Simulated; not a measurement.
Consider HfO2, space group Fm-3m.

It takes space group Fm-3m (No. 225, cubic). Conventional cell: a = 5.115 Å, b = 5.115 Å, c = 5.115 Å, α = 90.00°, β = 90.00°, γ = 90.00°. Nearest to Hf lie 8 O at 2.21 Å. Nearest to O lie 4 Hf at 2.21 Å. Farther neighbours and most contacts between anions are not listed.

```yaml
crystal:
  lattice:
    - [0.00000, 2.55750, 2.55750]
    - [2.55750, 0.00000, 2.55750]
    - [2.55750, 2.55750, 0.00000]
  atoms:
    - { symbol: Hf, position: [0.00000, 0.00000, 0.00000] }
    - { symbol: O, position: [0.75000, 0.75000, 0.75000] }
    - { symbol: O, position: [0.25000, 0.25000, 0.25000] }
```

Level of theory: DFT, PBE, plane-wave PAW, default files, scalar-relativistic, independent-particle optical response without local fields. Run with response mesh 12×12×12, line width 0.15 eV, cutoff 520 eV, fixed occupations. Excitons and phonon-assisted transitions are missing, and so are local fields; PBE gaps are as a rule too small, which pulls the onset down and ε∞ up.

Question: Give the Im ε against photon energy at this level of theory.

Light drives vertical transitions, so the absorption sets in only above the least direct gap, 3.72 eV, apart from the broadening. The Im ε, any direction has its highest peak at 9.1 eV. It passes 3 % of its top at 4.4 eV.

Table of Im ε, any direction by photon energy; read off at these points:

```
photon energy (eV)  Im ε, any direction
              3.50                    0
              4.00              0.00408
              4.50                 1.12
              5.00                 3.99
              5.15                 4.53
              5.50                 3.39
              6.00                 3.58
              6.50                 5.56
              7.00                 5.97
              7.50                 8.47
              8.00                 9.37
              8.50                 10.1
              9.00                 10.3
              9.10                 10.8
              9.50                 6.71
             10.00                 4.48
             10.50                 3.81
             11.00                 3.50
             11.50                 4.30
             12.00                 2.50
             12.50                 1.54
             13.00                 1.09
             13.50                 1.28
             14.00                 1.38
             14.50                 1.45
             15.00                0.867
```

The run (SCF and optical response, PBE, HfO2, 3 atoms, k-mesh 8×8×8, cutoff 520 eV, dense mesh 12×12×12) took 8.6 s on 4 threads of Arm Neoverse V2, shared host.

[Logs are printed without paths, hosts, clocks, repeated set-up lines and the standing remarks that a program may print on its own settings, such as how far it seeks lower states.]

[Hosts, paths, dates, database ids (printed as entryN), source tags and the programs' standing remarks are cut or masked in the printed files.]
